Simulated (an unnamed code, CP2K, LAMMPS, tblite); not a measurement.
**CP2K on amorphous 29Ga2O3-71GeO2 (mol %) (86 atoms): settings against a plane-wave reference**

How do the settings of CP2K change the result for amorphous 29Ga2O3-71GeO2 (mol %) (86 atoms)? A plane-wave run serves as the yardstick.

Main program and level: CP2K 2026.2; the method is named at each step.

## Step 1: The starting structure

The cell holds 86 atoms: 14 Ga, 17 Ge and 55 O. Its edges and angles: a = 10.758 Å, b = 10.758 Å, c = 10.758 Å, α = 90.0°, β = 90.0°, γ = 90.0°. 86 atoms (14 Fe, 17 Ge, 55 O) placed at random at 3.93 g/cm³, melted at 5000 K for 10 ps at fixed volume with the Morse and Coulomb pair potential with partial charges (Pedone, Malavasi, Menziani, Cormack and Segre, J. Phys. Chem. B 110, 11780 (2006)). Quenched from 5000 K to 300 K at 100 K/ps and fixed volume, held 5 ps, then minimised at fixed cell. Then Fe was replaced by Ga and the cell scaled by 1.006 (the potential has no terms for the new elements, so the cell is a start for a DFT relaxation).

The yardstick, on the same geometry:

* method: Kohn-Sham DFT, PBE, PAW, plane waves (unnamed code); cutoff 420 eV, Γ point, fermi-dirac smearing of 0.05 eV; PAW set soft_2
* r.m.s. force component: 0.9058 eV/Å
* longest force: 2.844 eV/Å
* pressure: -3.129 GPa
* gap (highest filled to lowest empty level): 0.713 eV
* SCF cycles: 10
* time: 26 s on 4 threads of Arm Neoverse V1, shared host
* CPU time: 100 s

## Step 2: PBE, DZVP-MOLOPT-SR, 800/50 Ry, OT DIIS

Method: Kohn-Sham DFT, PBE, GTH-PBE pseudopotentials, Gaussian and plane waves, DZVP-MOLOPT-SR-GTH, orbital transformation.

The input, input.inp:

```
&GLOBAL
  PROJECT cell
  RUN_TYPE ENERGY_FORCE
  PRINT_LEVEL LOW
&END GLOBAL
&FORCE_EVAL
  METHOD QS
  STRESS_TENSOR ANALYTICAL
  &DFT
    BASIS_SET_FILE_NAME BASIS_MOLOPT
    POTENTIAL_FILE_NAME GTH_POTENTIALS
    &MGRID
      CUTOFF 800
      REL_CUTOFF 50
      NGRIDS 5
    &END MGRID
    &QS
      EPS_DEFAULT 1.0E-12
    &END QS
    &SCF
      SCF_GUESS ATOMIC
      EPS_SCF 1.0E-06
      MAX_SCF 30
      &OT
        MINIMIZER DIIS
        PRECONDITIONER FULL_ALL
        ENERGY_GAP 0.001
      &END OT
      &OUTER_SCF
        EPS_SCF 1.0E-06
        MAX_SCF 8
      &END OUTER_SCF
      &PRINT
        &RESTART OFF
        &END RESTART
      &END PRINT
    &END SCF
    &XC
      &XC_FUNCTIONAL PBE
      &END XC_FUNCTIONAL
    &END XC
    &PRINT
      &MULLIKEN ON
      &END MULLIKEN
      &HIRSHFELD ON
        SHAPE_FUNCTION DENSITY
      &END HIRSHFELD
      &MO_CUBES
        NHOMO 1
        NLUMO 4
        WRITE_CUBE F
      &END MO_CUBES
    &END PRINT
  &END DFT
  &SUBSYS
    &CELL
      A 10.75796 0.00000 0.00000
      B 0.00000 10.75796 0.00000
      C 0.00000 0.00000 10.75796
    &END CELL
    &COORD
      Ga 6.49845 7.98058 5.15543
      Ga 9.46270 7.92754 3.11088
      Ga 8.76946 8.77043 8.55290
      Ga 7.73153 10.38563 2.71542
      Ga 10.55076 9.43107 6.29922
      Ga 0.90980 10.01276 3.04687
      Ga 3.19232 0.06035 0.22646
      Ga 2.40957 0.78684 7.46559
      Ga 3.08108 3.73581 4.40495
      Ga 2.54221 3.81359 8.50062
      Ga 5.86223 5.32422 4.56353
      Ga 5.15123 9.64709 8.01178
      Ga 7.54090 0.20107 6.26737
      Ga 7.98004 2.44163 3.72268
      Ge 10.47470 3.21114 1.44297
      Ge 2.33598 7.42332 1.22189
      Ge 9.15158 6.27469 5.94990
      Ge 0.41042 1.63058 5.12940
      Ge 9.94810 3.33443 7.45344
      Ge 3.49289 6.91930 6.85433
      Ge 1.31387 6.84013 4.32976
      Ge 9.97414 10.71450 0.62568
      Ge 5.26591 8.41638 2.47573
      Ge 4.00153 10.52774 4.76890
      Ge 5.02128 2.02045 2.63860
      Ge 1.11829 9.18418 9.36814
      Ge 7.17244 3.29473 9.41526
      Ge 2.86915 4.04413 1.22081
      Ge 8.83852 5.86137 0.19203
      Ge 5.13359 2.86431 6.92823
      Ge 6.60313 10.75043 10.49116
      O 2.53210 10.15724 4.00239
      O 2.78233 5.76422 1.12754
      O 9.03098 7.78962 6.74255
      O 6.61840 3.70267 3.91633
      O 1.47406 10.38111 1.14110
      O 5.09379 9.37771 3.99292
      O 3.75872 8.34430 1.62725
      O 6.63465 1.75301 10.05062
      O 0.80577 3.07538 8.02135
      O 0.90851 0.41418 6.30481
      O 8.01726 0.63020 4.45928
      O 3.83650 10.56959 6.50082
      O 8.93804 6.74330 1.70234
      O 8.90372 7.11101 9.72251
      O 4.11664 1.13077 1.45448
      O 6.22628 1.55065 6.65358
      O 2.26025 5.39146 4.10965
      O 3.98604 8.14442 7.96605
      O 10.32162 9.78942 9.94132
      O 6.39808 9.37728 6.46198
      O 4.03176 3.52538 2.51134
      O 7.55585 6.17442 5.28291
      O 2.16063 10.60079 9.16675
      O 8.65005 2.97522 8.52052
      O 2.25917 7.42590 5.67310
[... 26 atom lines left out ...]
      O 3.59262 2.35094 7.62115
      O 4.95028 6.76751 5.85061
      O 8.18885 0.04841 0.58480
      O 0.10016 0.90152 3.65362
    &END COORD
    &KIND Ga
      BASIS_SET DZVP-MOLOPT-SR-GTH-q13
      POTENTIAL GTH-PBE-q13
    &END KIND
    &KIND Ge
      BASIS_SET DZVP-MOLOPT-SR-GTH-q4
      POTENTIAL GTH-PBE-q4
    &END KIND
    &KIND O
      BASIS_SET DZVP-MOLOPT-SR-GTH-q6
      POTENTIAL GTH-PBE-q6
    &END KIND
  &END SUBSYS
  &PRINT
    &FORCES ON
    &END FORCES
    &STRESS_TENSOR ON
    &END STRESS_TENSOR
  &END PRINT
&END FORCE_EVAL
```

On the command line:

```
OMP_NUM_THREADS=2 cp2k.psmp -i input.inp > output.txt
```

Numbers of over 12 decimals in the logs are rounded to 6 here.

What it wrote:

```text
CP2K| version string:                                       CP2K version 2026.2
 CP2K| Input file name                                                 input.inp
 GLOBAL| Basis set file name                                        BASIS_MOLOPT
 GLOBAL| Potential file name                                      GTH_POTENTIALS
 GLOBAL| Run type                                                   ENERGY_FORCE
 GLOBAL| Total number of message passing processes                             1
 GLOBAL| Number of threads for this process                                    2
 TOTAL NUMBERS AND MAXIMUM NUMBERS
  Total number of            - Atomic kinds:                                   3
                             - Atoms:                                         86
                             - Shell sets:                                    86
                             - Shells:                                       458
                             - Primitive Cartesian functions:                427
                             - Cartesian basis functions:                   1428
                             - Spherical basis functions:                   1286
  Maximum angular momentum of- Orbital basis functions:                        3
                             - Local part of the GTH pseudopotential:          2
                             - Non-local part of the GTH pseudopotential:      4
 SCF PARAMETERS         Density guess:                                    ATOMIC
                        max_scf:                                              30
                        eps_scf:                                        1.00E-06
                        Outer loop SCF in use
                        eps_scf                                         1.00E-06
                        max_scf                                                8
 Extrapolation method: initial_guess
 Number of electrons:                                                        580
[... lines left out ...]
  Step     Update method    Convergence         Total energy    Change
[... lines left out ...]
  Total energy:                                             -1992.913559
[... lines left out ...]
  Step     Update method    Convergence         Total energy    Change
[... lines left out ...]
  Total energy:                                             -1993.355124
[... lines left out ...]
                                         using   7 DIIS vectors
                                         safer DIIS on
  Preconditioner : FULL_ALL            : diagonalization, state selective
  Precond_solver : DEFAULT
  stepsize       :    0.15000000                  energy_gap     :    0.00100000
  eps_taylor     :   0.10000E-15                  max_taylor     :             4
  ----------------------------------- OT ---------------------------------------
  Step     Update method    Convergence         Total energy    Change
[...]
6 OT DIIS     0.15E+00    -       0.00000172     -1993.3588501819 -4.71E-07
     7 OT DIIS     0.15E+00    -       0.00000063     -1993.3588502227 -4.08E-08
  *** SCF run converged in     7 steps ***
  Electronic density on regular grids:       -580.0000000143       -0.0000000143
  Core density on regular grids:              579.9999999995       -0.0000000005
  Total charge density on r-space grids:       -0.0000000148
  Total charge density g-space grids:          -0.0000000148
  Overlap energy of the core charge distribution:               1.3704e-05
  Self energy of the core charge distribution:              -3788.148432
  Core Hamiltonian energy:                                   1098.146777
  Hartree energy:                                            1054.420018
  Exchange-correlation energy:                               -357.777226
  Total energy:                                             -1993.358850
  outer SCF iter =    3 RMS gradient =   0.63E-06 energy =      -1993.3588502227
  outer SCF loop converged in   3 iterations or   67 steps
 !-----------------------------------------------------------------------------!
                     Mulliken Population Analysis
 #  Atom  Element  Kind  Atomic population                           Net charge
       1     Ga       1         12.207148                              0.792852
       2     Ga       1         12.177618                              0.822382
       3     Ga       1         12.127183                              0.872817
[...]
85     O        3          6.718380                             -0.718380
      86     O        3          6.620326                             -0.620326
 # Total charge                            580.000000                 -0.000000
 !-----------------------------------------------------------------------------!
 !-----------------------------------------------------------------------------!
                           Hirshfeld Charges
  #Atom  Element  Kind  Ref Charge     Population                    Net charge
      1       Ga     1      13.000         12.473                         0.527
      2       Ga     1      13.000         12.449                         0.551
      3       Ga     1      13.000         12.399                         0.601
[...]
85       O      3       6.000          6.286                        -0.286
     86       O      3       6.000          6.351                        -0.351
  Total Charge                                                           -0.000
 !-----------------------------------------------------------------------------!
  Eigenvalues of the occupied subspace spin            1
      -0.66947057     -0.66453965     -0.65307865     -0.64730616
      -0.64505012     -0.64217186     -0.63627698     -0.63158190
      -0.62578359     -0.62447982     -0.61802228     -0.61610206
[...]
0.06098738      0.06257719      0.06576240      0.06873583
       0.07152740      0.07759574
 Fermi Energy [eV] :    2.111487
  Using OT eigensolver for additional unoccupied orbitals spin            1
  Lowest Eigenvalues of the unoccupied subspace spin            1
 OT| Eigensolver reached convergence in 195 iterations
       0.09814921      0.16306609      0.16790858      0.17432445
 HOMO - LUMO gap [eV] :    0.559288
 ENERGY| Total FORCE_EVAL ( QS ) energy [hartree]          -1993.358850
 FORCES| Atomic forces [hartree/bohr]
 FORCES|   Atom     x               y               z               |f|
 FORCES|      1 -7.47323197E-03  6.50421558E-04 -5.15983462E-03   9.10473160E-03
 FORCES|      2 -1.90315752E-02 -1.27832392E-02 -8.02532792E-03   2.42902850E-02
 FORCES|      3 -6.22796842E-03 -1.92914500E-02  8.94062843E-03   2.21558676E-02
[...]
FORCES|     85 -1.52806192E-02 -8.95862822E-04  3.15515029E-02   3.50684649E-02
 FORCES|     86 -1.28224576E-02 -1.53683319E-02 -3.01103720E-02   3.61557125E-02
 FORCES| Sum    -8.01908275E-04 -2.36242552E-03 -6.98745937E-04
 FORCES| Total atomic force                                       2.59082170E-03
 STRESS| Analytical stress tensor [bar]
 STRESS|                        x                   y                   z
 STRESS|      x       -1.34902927054E+04   2.83258888099E+02  -4.09177484614E+03
 STRESS|      y        2.83258888099E+02  -2.23909561955E+04   1.75293695393E+04
 STRESS|      z       -4.09177484614E+03   1.75293695393E+04  -2.93019484829E+04
 STRESS| 1/3 Trace                                            -2.17277324613E+04
```

Banners, paths, timers and routine set-up lines are dropped from the logs unmarked, and long logs keep their key lines alone; longer cuts are marked.

Compared with the plane-wave run:

- r.m.s. force component: 0.9273 eV/Å
- r.m.s. difference of force components: 73.03 meV/Å
- longest difference of force vectors: 275.1 meV/Å
- force difference over r.m.s. force: 8.062 %
- slope of forces against the reference's: 1.021
- correlation of force components: 0.9971
- gap (highest filled to lowest empty level): 0.5593 eV
- gap difference: -0.1537 eV
- pressure: -2.173 GPa
- pressure difference: 0.9564 GPa

Length of the force difference by element (eV/Å):

| element | atoms | mean | most |
| --- | --- | --- | --- |
| Ga | 14 | 0.089 | 0.16 |
| Ge | 17 | 0.15 | 0.24 |
| O | 55 | 0.11 | 0.28 |

The surroundings of Ga1, which has 6 bonded neighbours where the commonest count for Ga is 4, nearest first, numbered as they follow in the input and with coordinates relative to it.

| atom | x | y | z | distance (Å) | bonds | Hirshfeld charge (e) | Fx | Fy | Fz (eV/Å) |
| --- | --- | --- | --- | --- | --- | --- | --- | --- | --- |
| Ga1 | 0.00 | 0.00 | 0.00 | 0.00 | 6 | 0.53 | -0.38 | 0.03 | -0.27 |
| O51 | -0.10 | 1.40 | 1.31 | 1.92 | 3 | -0.32 | 0.05 | 0.37 | 0.33 |
| O73 | 1.31 | 0.70 | -1.33 | 2.00 | 3 | -0.33 | 0.45 | 0.19 | -0.42 |
| O84 | -1.55 | -1.21 | 0.70 | 2.09 | 3 | -0.32 | 2.33 | -0.76 | -1.61 |
| O53 | 1.06 | -1.81 | 0.13 | 2.10 | 3 | -0.30 | -2.07 | 0.49 | -0.83 |
| O37 | -1.40 | 1.40 | -1.16 | 2.30 | 3 | -0.29 | 1.47 | -0.70 | 0.99 |
| O71 | -0.85 | -1.08 | -1.92 | 2.36 | 3 | -0.34 | 0.76 | -1.21 | 0.91 |
| Ga11 | -0.64 | -2.66 | -0.59 | 2.79 | 5 | 0.59 | 0.79 | -0.20 | 0.34 |
| Ge23 | -1.23 | 0.44 | -2.68 | 2.98 | 4 | 0.56 | -0.75 | -0.63 | 0.61 |
| O34 | 2.53 | -0.19 | 1.59 | 2.99 | 3 | -0.32 | 0.34 | 2.14 | 1.20 |

Forces lie 8.1 % from the reference's; the SCF took 67 steps.

## Step 3: GFN1-xTB, OT DIIS

Method: GFN1-xTB tight binding (the program's own implementation), orbital transformation.

The input, input.inp:

```
&GLOBAL
  PROJECT cell
  RUN_TYPE ENERGY_FORCE
  PRINT_LEVEL LOW
&END GLOBAL
&FORCE_EVAL
  METHOD QS
  STRESS_TENSOR ANALYTICAL
  &DFT
    &QS
      METHOD XTB
      &XTB
        GFN_TYPE 1
        DO_EWALD T
        CHECK_ATOMIC_CHARGES F
      &END XTB
    &END QS
    &SCF
      SCF_GUESS ATOMIC
      EPS_SCF 1.0E-06
      MAX_SCF 30
      &OT
        MINIMIZER DIIS
        PRECONDITIONER FULL_SINGLE_INVERSE
      &END OT
      &OUTER_SCF
        EPS_SCF 1.0E-06
        MAX_SCF 8
      &END OUTER_SCF
      &PRINT
        &RESTART OFF
        &END RESTART
      &END PRINT
    &END SCF
    &PRINT
      &MULLIKEN ON
      &END MULLIKEN
      &MO_CUBES
        NHOMO 1
        NLUMO 4
        WRITE_CUBE F
      &END MO_CUBES
    &END PRINT
  &END DFT
  &SUBSYS
    &CELL
      A 10.75796 0.00000 0.00000
      B 0.00000 10.75796 0.00000
      C 0.00000 0.00000 10.75796
    &END CELL
    &COORD
[... 86 atom lines left out: the same atoms as in the first run ...]
    &END COORD
  &END SUBSYS
  &PRINT
    &FORCES ON
    &END FORCES
    &STRESS_TENSOR ON
    &END STRESS_TENSOR
  &END PRINT
&END FORCE_EVAL
```

On the command line:

```
OMP_NUM_THREADS=1 cp2k.psmp -i input.inp > output.txt
```

What it wrote:

```text
CP2K| version string:                                       CP2K version 2026.2
 CP2K| Input file name                                                 input.inp
 GLOBAL| Basis set file name                                           BASIS_SET
 GLOBAL| Potential file name                                           POTENTIAL
 GLOBAL| Run type                                                   ENERGY_FORCE
 GLOBAL| Total number of message passing processes                             1
 GLOBAL| Number of threads for this process                                    1
[... lines left out ...]
 Number of electrons:                                                        440
[... lines left out ...]
  Step     Update method    Convergence         Total energy    Change
[... lines left out ...]
  Total energy:                                              -310.157973
[... lines left out ...]
  Step     Update method    Convergence         Total energy    Change
[... lines left out ...]
  *** SCF run converged in    27 steps ***
[... lines left out ...]
  Total energy:                                              -310.191661
[... lines left out ...]
  outer SCF loop converged in   2 iterations or   57 steps
[... lines left out ...]
      -0.22812922     -0.22696786     -0.22583268     -0.22188401
[...]
0.07834385      0.07953201      0.08263962      0.08350643
       0.08577708      0.08643050      0.08787755      0.09107477
 Fermi Energy [eV] :    2.478270
 ENERGY| Total FORCE_EVAL ( QS ) energy [hartree]           -310.191661
 FORCES| Atomic forces [hartree/bohr]
 FORCES|   Atom     x               y               z               |f|
 FORCES|      1 -1.00067499E-03  1.27612319E-02 -6.14453108E-03   1.41987905E-02
 FORCES|      2 -4.26161724E-03  1.72579625E-02  6.59055261E-03   1.89587456E-02
 FORCES|      3 -8.45163164E-03  4.56487150E-03 -7.43211999E-03   1.21451446E-02
[...]
FORCES|     85 -2.04680037E-02  4.34060746E-03  1.48039587E-02   2.56307869E-02
 FORCES|     86 -6.88583420E-03 -1.27863893E-02 -2.28279357E-02   2.70558887E-02
 FORCES| Sum    -5.62570823E-15  2.87617152E-15  2.86229374E-15
 FORCES| Total atomic force                                       6.93640261E-15
 STRESS| Analytical stress tensor [bar]
 STRESS|                        x                   y                   z
 STRESS|      x       -1.96010416725E+05   6.67996200934E+03  -1.03064465159E+04
 STRESS|      y        6.67996200934E+03  -1.95563989936E+05   1.90695783632E+04
 STRESS|      z       -1.03064465159E+04   1.90695783632E+04  -1.88680926039E+05
 STRESS| 1/3 Trace                                            -1.93418444234E+05
```

Compared with the plane-wave run:

```
r.m.s. force component                  : 0.8066 eV/Å
r.m.s. difference of force components   : 553.4 meV/Å
longest difference of force vectors     : 2013 meV/Å
force difference over r.m.s. force      : 61.1 %
slope of forces against the reference's : 0.7098
correlation of force components         : 0.7972
pressure                                : -19.34 GPa
pressure difference                     : -16.21 GPa
```

Against the first run (8.1 %), the force difference from the reference is 61 %; the model has changed, so this is no error of the program alone.

(Part 1 of 2 ends here.)

[Also dropped from logs without a mark: logging warnings of Python, and SIESTA's first energy breakdown and zero terms.]

[Logs are printed without paths, hosts, clocks, repeated set-up lines and the standing remarks that a program may print on its own settings, such as how far it seeks lower states.]

[Hosts, paths, dates, database ids (printed as entryN), source tags and the programs' standing remarks are cut or masked in the printed files.]
